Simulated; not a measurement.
# The substitutional impurity P_Ga in GaN (F-43m) at charge −1, part 2 of 2

How does the lattice of GaN (F-43m) respond to P_Ga at charge −1, and which states lie at the filling edge? The model is a cell of 54 host atoms with 1 Ga taken out and 1 P put in.

Plane-wave PAW DFT, r2SCAN; relaxation and single points of a defect supercell at fixed charge in a uniform background.

So far. Step 2 (Relaxing the atoms, r2SCAN): Among the bonds that opened: N30–P35 1.95 to 2.72 Å.

## 3. Levels and charges at this geometry

Level of this step: plane-wave PAW DFT, r2SCAN; single point of a charged defect supercell on the structure relaxed with r2SCAN; PAW set soft_1.

This run also reports how far each state near the gap is spread, and the spin density at the nuclei.

qm1_M1.point/input.yaml

```yaml
crystal:
  checkpoint: "../qm1_M1.relax.run"
  host: checkpoint
total_charge: -1
basis:
  ecutwfc: 500
  xc_grid: 2
hamiltonian:
  xc: r2scan
  pseudopotentials: { kind: paw, paw: { folder: soft_1 } }
kpoints:
  mp_grid: { grid: [2, 2, 2], shift: [0.5, 0.5, 0.5] }
magnetization:
  spin_polarized: true
  initial_magnetization: 1
  spin_locking: { lock_magnetization: hard }
scf:
  occupations: { method: fixed }
  max_iter: 100
output:
  forces: true
  eigenvalues: true
  charged_corrections:
    epsilon: 6.0
    static_epsilon: 10.56
    defect_position: [0.333333, 0.666667, 0.666667]
  eigenstates: { localisation: true }
  populations: true
  efg: {}
checkpoint:
  read: "../qm1_M1.relax.run"
  write: "../qm1_M1.point.run"
  compress: false
  write_wavefunctions: false
  write_every: 100000
```

Started as:

```sh
$ dft run input.yaml --threads 4 --pin off --max-ram 15073MiB --backend cpu --events-out ev --progress --plain --runs-dir out
```

Numbers of over 12 decimals in the logs are rounded to 6 here.

Output:

```text
[...]
crystal.checkpoint: the structure is that of <dir>, a `relax` run, at its step 11: its result, under r2scan at a charge of -1 e; 54 atoms read, 0 with a starting moment; crystal.structure_sha256 for this input is
[...]
Crystal: 54 atoms, lattice volume = 614.353 Å³
Basis set: ecut = 500 eV, 15593 PW (Γ), exchange–correlation on 144×144×144 points (8 copies of the dense FFT grid, shifted against one another)
Bands: 294, of which v1, the nominal top of the filled ones, is band 240 counted from 1 (239 counted from 0)
Symmetry: 1 space group operations
[...]
k-points: 4 of 8 (time reversal used)
[...]
Stability of the state it starts from, as read at its close in the collinear treatment: not read, because the mixer in use, unlike msr1, does not test its closes by its own steps (another_mixer); its run was given moments
Starting moments: Σ|m| = 1 μB on 54 of 54 sites; this step starts from the density that it was given
[...]
SCF iter   1: F=—  HF=-109714.238089 eV  |F-HF|=—  |Δ(HF+E_count)|=         —  Δρ=1.99e-6 (↑1.98e-6 ↓1.99e-6)  dr2=6.04e-8  dr2_τ=3.88e-10  dr2_m=9.52e-12  M=1.000 μB ∫|m|=1.128 μB  β_m=1.20  ethr=3.99e-11  ⟨swp⟩=3.0  Hψ=5800  notcnv=0
[...]
SCF iter   2: F=-109714.238089 eV  HF=-109714.238089 eV  |F-HF|=3.57e-8  |Δ(HF+E_count)|=   3.13e-8  Δρ=1.56e-6 (↑1.56e-6 ↓1.56e-6)  dr2=3.89e-8  dr2_τ=2.38e-10  dr2_m=1.56e-12  M=1.000 μB ∫|m|=1.128 μB  ethr=1.26e-11  ⟨swp⟩=2.5  Hψ=4304  notcnv=0
SCF 1 converged in 2 iterations: F = -109714.238089 eV  dr2 = 3.89e-8
[...]
this state was not tested for a lower state beside it, because the mixer in use, unlike msr1, does not test its closes by its own steps (another_mixer; see scf.mixing.algorithm and scf.lower_state_search)
SCF converged after 2 iterations
Magnetization: 1.0000 μB (240.0000 up, 239.0000 down)
Absolute magnetization: 1.1341 μB (∫|ρ↑−ρ↓|, with the PAW one-centre terms)
[...]
Per-site moments (μB) at R_I (Å): [(7.722877963726111e-5, 0.795609), (0.000406816, 0.801788), (7.972686393242518e-5, 0.795820), [... 51 left out ...]
Free energy (F): -109714.238089 eV
[...]
Internal energy: -109714.238089 eV  (E = F + TS)
E sigma→0 (E₀):  -109714.238089 eV
Fermi energy:    12.173792 (↑ 12.173792, ↓ 11.182016) eV
[...]
--- Forces (eV/Å), atoms counted from 1 ---
  atom   1  Ga    -0.00377123     0.00193668    -0.00342745
  atom   2  N     -0.00068143    -0.00220049     0.00115932
  [... 15 atoms left out ...]
  atom  18  N      0.00048218    -0.00724555    -0.00061069
  [... 2 atoms left out ...]
  atom  21  Ga    -0.00122413     0.00752415     0.00215267
  [... 1 atom left out ...]
  atom  23  Ga     0.00617904     0.00234458     0.00848846
  [... 1 atom left out ...]
  atom  25  Ga    -0.00026567     0.00208184     0.00212949
  [... 3 atoms left out ...]
  atom  29  Ga    -0.00016172    -0.00255880     0.00503824
  atom  30  N     -0.00725528     0.00620145    -0.00800750
  [... 3 atoms left out ...]
  atom  34  N     -0.00464392    -0.00481557    -0.00479206
  atom  35  P      0.00032681    -0.00670244     0.00282278
  atom  36  N     -0.00137630    -0.00229135    -0.00045407
  [... 10 atoms left out ...]
  atom  47  Ga    -0.00153643    -0.00187068     0.00473298
  [... 7 atoms left out ...]
  max |Σ_I F_I| component: 8.45e-3 eV/Å
--- PAW observables at the nuclei: V_zz in 10²¹ V/m², potentials from the cell's mean, atoms counted from 1 ---
  [... 34 lines on atoms farther from the defect left out ...]
  atom  18  N  V_zz =    -1.830283   η = 0.9215   by run symmetry: allowed
            electrostatic potential = -517.863722 V   contact ρ = 1414.024155 e/Å³   contact ρ_s (e/Å³): all electrons +0.860274, valence +0.960036
  [... 4 lines on atoms farther from the defect left out ...]
  atom  21  Ga V_zz =    +1.946054   η = 0.7237   by run symmetry: allowed
[...]
atom  23  Ga V_zz =    +1.854844   η = 0.7444   by run symmetry: allowed
[...]
atom  25  Ga V_zz =    -5.928436   η = 0.2733   by run symmetry: allowed
[...]
atom  29  Ga V_zz =    -5.850865   η = 0.2892   by run symmetry: allowed
[...]
atom  30  N  V_zz =    -3.567971   η = 0.0138   by run symmetry: allowed
[...]
atom  34  N  V_zz =    -1.830593   η = 0.9248   by run symmetry: allowed
[...]
atom  35  P  V_zz =   -19.459284   η = 0.0002   by run symmetry: allowed
[...]
atom  36  N  V_zz =    -1.792228   η = 0.9105   by run symmetry: allowed
[...]
atom  47  Ga V_zz =    -5.931393   η = 0.2798   by run symmetry: allowed
[...]
--- Charged-cell corrections in eV (Makov–Payne, q = -1.000 e, ε = 6.000 of the electrons, 10.560 with the ions) ---
[...]
E_corr1          = +0.407697  (monopole, q²α_M/2εL)
  F Makov-Payne    = n/a  (the rows are of the electrons' constant alone; dft place-levels tells what screens the charge)
[...]
--- Band table (eV; the first three rows and the last of 8) ---
[...]
[... further k-points left out ...]
--- Löwdin populations: 54 sites ---
  site symbol       q [e]    m [muB]
     0     Ga     12.1787     0.0006
     1      N      5.8159     0.0005
  [... 15 atoms left out ...]
    17      N      5.7902     0.1026
  [... 2 atoms left out ...]
    20     Ga     12.2087     0.0050
  [... 1 atom left out ...]
    22     Ga     12.2097     0.0039
  [... 1 atom left out ...]
    24     Ga     12.1895     0.0011
  [... 3 atoms left out ...]
    28     Ga     12.1895     0.0008
    29      N      5.8487     0.0916
  [... 3 atoms left out ...]
    33      N      5.7901     0.1024
    34      P      4.2022     0.4866
    35      N      5.7916     0.1085
  [... 10 atoms left out ...]
    46     Ga     12.1895     0.0011
  [... 7 atoms left out ...]
  spilling = 0.002025 (of n_electrons = 479.000000)
```

Wall time 2 min (4 threads of Arm Neoverse V1, shared host); peak memory 4.7 GiB.

From eigenstates.tsv, first k-point; energies on the run's zero. The participation number counts the atoms that a state is spread over, of 54; bands count from 0.

```csv
spin,band,energy (eV),occupation,participation,largest share on,share
down,233,8.778,1.00,26.3,N24,0.09
down,234,8.833,1.00,29.6,N30,0.09
down,235,9.070,1.00,28.2,N30,0.06
down,236,9.281,1.00,30.2,N30,0.08
down,237,9.872,1.00,4.1,N30,0.47
down,238,10.922,1.00,8.1,P35,0.29
down,239,12.350,0.00,47.1,P35,0.06
down,240,13.325,0.00,8.8,P35,0.29
down,241,13.914,0.00,36.9,P35,0.08
down,242,14.013,0.00,49.0,P35,0.03
down,243,14.036,0.00,51.0,Ga15,0.03
up,234,8.812,1.00,30.2,N30,0.09
up,235,9.028,1.00,26.6,N30,0.08
up,236,9.261,1.00,30.8,N30,0.07
up,237,9.665,1.00,5.7,N30,0.39
up,238,10.775,1.00,7.7,P35,0.30
up,239,11.728,1.00,7.3,P35,0.31
up,240,12.529,0.00,43.9,P35,0.06
up,241,13.825,0.00,30.0,P35,0.11
up,242,13.973,0.00,45.4,P35,0.06
up,243,14.007,0.00,50.1,Ga49,0.03
up,244,14.173,0.00,45.4,Ga15,0.04
```

Under r2SCAN at the first k-point of a 2×2×2 shifted mesh, the highest filled state is spin up, spread over 7 of 54 atoms, and the lowest empty one, 0.62 eV above it, is spin down, spread over 47 of 54 atoms.

Valence electrons by atom (Löwdin), nearest atoms first, with the excess over far atoms of the same element, which can also hold differences between inequivalent host sites (the log counts sites from 0):

```csv
atom,distance from the centre (Å),electrons,excess
P35,0.65,4.202,-
N34,2.00,5.790,-0.028
N36,2.01,5.792,-0.027
N18,2.02,5.790,-0.028
N30,2.07,5.849,0.031
Ga47,3.16,12.190,0.011
Ga23,3.16,12.210,0.031
Ga21,3.16,12.209,0.030
```

The largest moments in the atoms' spheres: P35 0.20, N36 0.09, N18 0.09, N34 0.09, N30 0.08, N24 0.01 μB.

Contact couplings A = (2/3) μ0 ge μB gN μN ρs / (2S h), for each element's most abundant magnetic isotope:

```csv
atom,isotope,distance from the centre (Å),contact spin density (e/Å³),A (MHz)
P35,31P,0.65,10.3,2766.9
N30,14N,2.07,1.07,51.5
N36,14N,2.01,0.906,43.4
N18,14N,2.02,0.860,41.2
N34,14N,2.00,0.858,41.1
Ga23,69Ga,3.16,-0.0781,-12.5
N42,14N,4.88,0.236,11.3
N20,14N,4.86,0.236,11.3
N24,14N,4.86,0.231,11.0
Ga47,69Ga,3.16,0.0582,9.3
```

From the caveats of place-levels on the r2SCAN run of this state at a 2×2×2 shifted mesh, each cut to its opening words:

- charge −1 (1 μB): a band-filling correction moves a carrier to the host's band edge, which changes its energy by -0.644 eV
- charge −1 (1 μB): its alignment with the host at atomic sites is doubtful: the mean over the far sites moves by +0.1352 eV from their farther parts to their nearer, more than [...]
- charge −1 (1 μB): flagged: stability check not made

## 4. What came out

```json
{"charge": "−1", "total moment": "1.00 μB, locked in the input", "energy gained in the first finished relaxation of this state as set up": "2.47 eV, from the randomly displaced start", "largest displacement from the ideal sites": "0.65 Å", "neighbours of P35": "N 1.91, N 1.91, N 1.91, Ga 2.65, Ga 2.66, Ga 2.66 Å", "move of P35 off its site": "0.65 Å", "highest filled state at the first k-point": "spin up, spread over 7 of 54 atoms", "lowest empty state at the first k-point": "0.62 eV above it, spin down, spread over 47 of 54 atoms", "largest moment in an atom's sphere": "0.20 μB on P35"}
```

In words: At charge −1 the cell relaxes by 2.47 eV from its start (a figure that depends in part on that start) in its first finished relaxation; after the last one (r2SCAN) atoms stand up to 0.65 Å from the ideal sites; at the first k-point the highest filled state is spread over 7 of 54 atoms and the lowest empty one lies 0.62 eV above it. place-levels (r2SCAN) holds charge −1 at 1 μB, and puts (0/−1) at 4.23 eV (with band filling) above the valence top, with a gap of 2.17 eV. The energy fell by 2.469 eV from the randomly displaced start; against the sites as typed, P35 ends farthest off, by 0.65 Å, once the mean shift is taken out. P35 ends 0.65 Å from where it was put, so the defect's name tells the start alone. Against a neutral run at the same places, place-levels reads the difference in charge as narrow (1.19 Å where it is widest against the cell, wide from 1.35 Å); the carrier so read can be that of either run. Under r2SCAN at a 2×2×2 shifted mesh, the place-levels run that reads this state adds a band-filling term of -0.64 eV, which it does where it finds carriers beyond a band edge of the host. Limits: r2SCAN makes the gap too small and tends to spread out bound carriers.

[Logs are printed without paths, hosts, clocks, repeated set-up lines and the standing remarks that a program may print on its own settings, such as how far it seeks lower states.]

[Hosts, paths, dates, database ids (printed as entryN), source tags and the programs' standing remarks are cut or masked in the printed files.]

[A defect's name tells the site on which it was built; relaxed atoms can leave that site.]

[For some hosts the program warned that the k-mesh of the response run may be too coarse for force constants and the static dielectric constant; such warnings are not shown here.]
